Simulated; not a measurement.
# Electronic dielectric constant and refractive index of cubic CsMgF₃ from Moss's and Penn's rules fixed on KMgF₃

## Problem

Wide-gap fluorides are candidates for ultraviolet optics, and a designer screening them would like to estimate a refractive index from a gap or a cell volume, without a response calculation for every crystal. Cubic perovskite CsMgF₃ is treated here as a hypothetical crystal; its stability isn't at issue. KMgF₃, with the same structure and the same count of valence electrons, supplies the constants.

The data are computed, apart from the electron count and the physical constants. Starting structures of one or more of the runs were taken from the Crystallography Open Database and the Materials Project. Subscript 1 denotes KMgF₃ and subscript 2 CsMgF₃.

| quantity | symbol | value | unit | origin |
| --- | --- | --- | --- | --- |
| electronic dielectric constant of KMgF₃ (field response with local fields, mean) | $\varepsilon_1$ | 2.118 | – | computed [1] |
| least direct gap of KMgF₃ on the mesh | $E_1$ | 7.434 | eV | computed [1] |
| volume per atom of KMgF₃ | $V_1$ | 12.73 | Å³ | from the cell |
| least direct gap of this crystal on the mesh | $E_2$ | 6.876 | eV | computed [1] |
| volume per atom of this crystal | $V_2$ | 14.61 | Å³ | from the cell |
| origin of the cells: reference; this crystal | $\text{cells}$ | relaxed with PBEsol; relaxed with PBEsol | – | structures |
| valence electrons per atom, both crystals | $z$ | 4.8 | – | counted from the periodic table |

[1] Computed: unnamed code, DFT PBEsol, scalar-relativistic, plane waves, PAW; PAW set soft_1.

Constants: $\hbar^2/2m_0$ = 3.81 eV Å²; $e^2/4\pi\varepsilon_0$ = 14.4 eV Å.

(a) Derive Moss's rule from the levels of a hydrogen atom in a dielectric, and predict the dielectric constant of CsMgF₃.

(b) Derive Penn's formula from second-order perturbation theory. Let the average gap exceed the direct gap by a constant, and predict the dielectric constant and refractive index.

(c) Replace that assumption by an average gap proportional to the inverse square of the bond length, and predict the dielectric constant again.

(d) Compare the predictions with a response calculation on CsMgF₃ and find what limits the transfer from KMgF₃.

## Solution

### Hydrogen levels in a dielectric

An electron bound to a unit charge in a medium of dielectric constant $\varepsilon$ obeys

$$-\frac{\hbar^2}{2m_0}\nabla_r^2\psi-\frac{e^2}{4\pi\varepsilon_0\,\varepsilon r}\psi=E\psi .$$

Put $\mathbf r=\varepsilon\mathbf s$. Both terms on the left then carry a factor $1/\varepsilon^2$:

$$-\frac{\hbar^2}{2m_0}\nabla_s^2\psi-\frac{e^2}{4\pi\varepsilon_0 s}\psi=\varepsilon^2E\,\psi .$$

This is the equation of hydrogen in vacuum, so every level, and every difference of levels, scales as $1/\varepsilon^2$. Moss's rule treats the gap as such a difference, with the same pair of levels in both crystals. It also uses the macroscopic $\varepsilon$ at atomic distances, which is a bold step in a fluoride. In the transparent range above the lattice vibrations and well below the gap, $\varepsilon=n^2$, hence

$$K=n^4E_g=\varepsilon^2E_g .$$

The reference gives

$$K=2.118^2\times7.434\ \text{eV}=33.35\ \text{eV},$$

and the gap of CsMgF₃ then gives

$$\varepsilon_M=\sqrt{\frac{K}{E_2}}=\sqrt{\frac{33.35\ \text{eV}}{6.876\ \text{eV}}}=2.202 .$$

### Polarizability and the average gap

A field $F$ along $x$ adds $eFx$ to the energy of an electron. To second order its energy changes by

$$\Delta E=-e^2F^2\sum_m\frac{|x_{m0}|^2}{E_m-E_0}=-\tfrac12\alpha F^2,$$

so that

$$\alpha=2e^2\sum_m\frac{|x_{m0}|^2}{E_m-E_0}.$$

The strengths of the transitions obey a sum rule. For a local potential $[H,x]=-i\hbar p/m_0$, and therefore $[x,[H,x]]=\hbar^2/m_0$. The expectation value of the double commutator, with a complete set of states inserted, is

$$2\sum_m(E_m-E_0)|x_{m0}|^2=\frac{\hbar^2}{m_0}.$$

With $f_m=2m_0(E_m-E_0)|x_{m0}|^2/\hbar^2$ this reads $\sum_m f_m=1$, and the polarizability becomes

$$\alpha=\frac{e^2\hbar^2}{m_0}\sum_m\frac{f_m}{(E_m-E_0)^2}.$$

In a filled shell, transitions between occupied states cancel in pairs, because $f$ changes sign with direction. Penn's approximation replaces all remaining transition energies by one average gap $E_P$, so $\alpha=e^2\hbar^2/(m_0E_P^2)$. If each electron feels the mean field, a density $z/V$ of electrons gives

$$\varepsilon-1=\frac{z}{V}\frac{\alpha}{\varepsilon_0}=\left(\frac{\hbar\omega_p}{E_P}\right)^2,$$

$$(\hbar\omega_p)^2=8\pi\,\frac zV\,\frac{e^2}{4\pi\varepsilon_0}\,\frac{\hbar^2}{2m_0}.$$

The units on the right are Å⁻³ · eV Å · eV Å² = eV².

### A constant excess over the direct gap

For KMgF₃, $8\pi z/V_1=8\pi\times4.8/12.73=9.477$ Å⁻³, and

$$\hbar\omega_{p,1}=\sqrt{9.477\times14.4\times3.81}\ \text{eV}=22.80\ \text{eV}.$$

The average gap that reproduces $\varepsilon_1$ is

$$E_{P,1}=\frac{\hbar\omega_{p,1}}{\sqrt{\varepsilon_1-1}}=\frac{22.80\ \text{eV}}{\sqrt{2.118-1}}=21.56\ \text{eV}.$$

The first closure, $E_P=E_g+B$, fixes

$$B=21.56\ \text{eV}-7.434\ \text{eV}=14.13\ \text{eV}.$$

For CsMgF₃, $8\pi z/V_2=8\pi\times4.8/14.61=8.257$ Å⁻³, so

$$\hbar\omega_{p,2}=\sqrt{8.257\times14.4\times3.81}\ \text{eV}=21.28\ \text{eV},$$

$$\varepsilon_P=1+\left(\frac{21.28}{6.876+14.13}\right)^2=2.026,$$

$$n=\sqrt{2.026}=1.423 .$$

### An average gap set by the bond length

If all lengths in a crystal scale with $d$, kinetic energies scale as $d^{-2}$, as the Laplacian shows. Harrison's hopping energies are given the same power. The second closure takes $E_P\propto d^{-2}$ with $d\propto V^{1/3}$. At equal $z$,

$$\frac{\varepsilon_d-1}{\varepsilon_1-1}=\frac{V_1}{V_2}\left(\frac{d_2}{d_1}\right)^4=\left(\frac{V_2}{V_1}\right)^{1/3}.$$

The volume ratio is $14.61/12.73=1.148$ and its cube root is 1.047, so

$$\varepsilon_d=1+(2.118-1)\times1.047=2.171 .$$

| step | symbol | value | unit |
| --- | --- | --- | --- |
| Moss constant from the reference | $K$ | 33.35 | eV |
| Moss prediction | $\varepsilon_M$ | 2.202 | – |
| plasma energy of the reference | $\hbar\omega_{p,1}$ | 22.80 | eV |
| Penn gap of the reference | $E_{P,1}$ | 21.56 | eV |
| excess over the direct gap | $B$ | 14.13 | eV |
| plasma energy of this crystal | $\hbar\omega_{p,2}$ | 21.28 | eV |
| Penn prediction with E_P = E_g + B | $\varepsilon_P$ | 2.026 | – |
| prediction with E_P ∝ d⁻² | $\varepsilon_d$ | 2.171 | – |
| refractive index from the Penn prediction | $n$ | 1.423 | – |

### What changes when Cs replaces K

The reference for CsMgF₃ is a computed field response with local fields, at the same PBEsol level as the input data. It is not a measurement.

| quantity | model | reference value | unit | model less reference |
| --- | --- | --- | --- | --- |
| Moss's rule, against the calculation on this crystal (field response with local fields) | 2.202 | 2.515 (a) | – | −0.313 (−12.4 %) |
| Penn, constant excess, against the calculation on this crystal (field response with local fields) | 2.026 | 2.515 (a) | – | −0.489 (−19.4 %) |
| Penn, bond-length scaling, against the calculation on this crystal (field response with local fields) | 2.171 | 2.515 (a) | – | −0.344 (−13.7 %) |

(a) Full calculation, as in [1].

All three estimates are too low. In the refractive index the shortfalls are about half as large: roughly 6 % for Moss, 10 % for Penn with constant excess and 7 % for the bond-length form.

The change from KMgF₃ is a harder test, since $\varepsilon_1$ was an input. The full calculation raises $\varepsilon$ by about 0.40. Moss's rule gives a rise of 0.084 and the bond-length form one of 0.053, while the constant excess gives a fall of 0.092. That last form does worse than simply reusing the KMgF₃ value: its large constant $B$ mutes the narrowing of the gap, and the dilution of the electrons wins.

The likeliest cause is the outer filled p shell of Cs⁺, which is much more polarizable than that of K⁺. Neither shell is counted in $z$. The constants fixed on KMgF₃ absorb the response of K⁺, but they cannot know that of Cs⁺. By the mean-field relation above, an excess polarizability volume $\Delta\alpha'=\Delta\alpha/4\pi\varepsilon_0$ in a cell of five atoms adds $4\pi\Delta\alpha'/(5V_2)$ to $\varepsilon$. To close the miss of the bond-length form, the excess would have to be about 2 Å³, or less once the local fields of the neighbours are counted. The sign fits the misses, and the size is plausible for a large ion; the attribution is argued, not shown by a separation of the response into shells.

Other causes fit less well. Greater ionicity would widen the average gap and lower $\varepsilon$, the wrong direction for the bond-length form. A least direct gap missed by the mesh is unlikely too, since both band edges of CsMgF₃ are found at the zone centre, which is a point of the mesh. As $\varepsilon_M\propto E_2^{-1/2}$, Moss's rule would need $E_2$ lower by about a quarter, with $K$ held fixed. The semilocal error of the gaps and dielectric constants is largely common to the two crystals, though it forbids using this $K$ or $B$ with measured gaps.

For this substitution, then, the rules give an index good to about a tenth, but they don't predict the effect of exchanging K for Cs. A useful correction would have to count the polarizability of the large cation explicitly.

Measured cost of this study's runs, whether or not they are used above (PBEsol, 5 atoms, cutoff 420 eV), on shared hosts:

| run | formula | k-mesh | hardware | wall time |
| --- | --- | --- | --- | --- |
| cell relaxation | CsMgF3 | 6×6×6 | 4 threads of Intel Xeon Platinum 8375C at 2.90GHz (Ice Lake) | 4 s |
| cell relaxation | CsMgF3 | 8×8×8 | 4 threads of Intel Xeon Platinum 8375C at 2.90GHz (Ice Lake) | 2 s |
| DFPT phonons and Raman tensors | CsMgF3 | 8×8×8 | 4 threads of Intel Xeon Platinum 8375C at 2.90GHz (Ice Lake) | 90 s |
| cell relaxation | KMgF3 | 6×6×6 | 4 threads of Arm Neoverse V1 | 3 s |
| cell relaxation | KMgF3 | 8×8×8 | 4 threads of Arm Neoverse V1 | 4.6 s |
| DFPT phonons and Raman tensors | KMgF3 | 8×8×8 | 4 threads of Arm Neoverse V1 | 2.8 min |
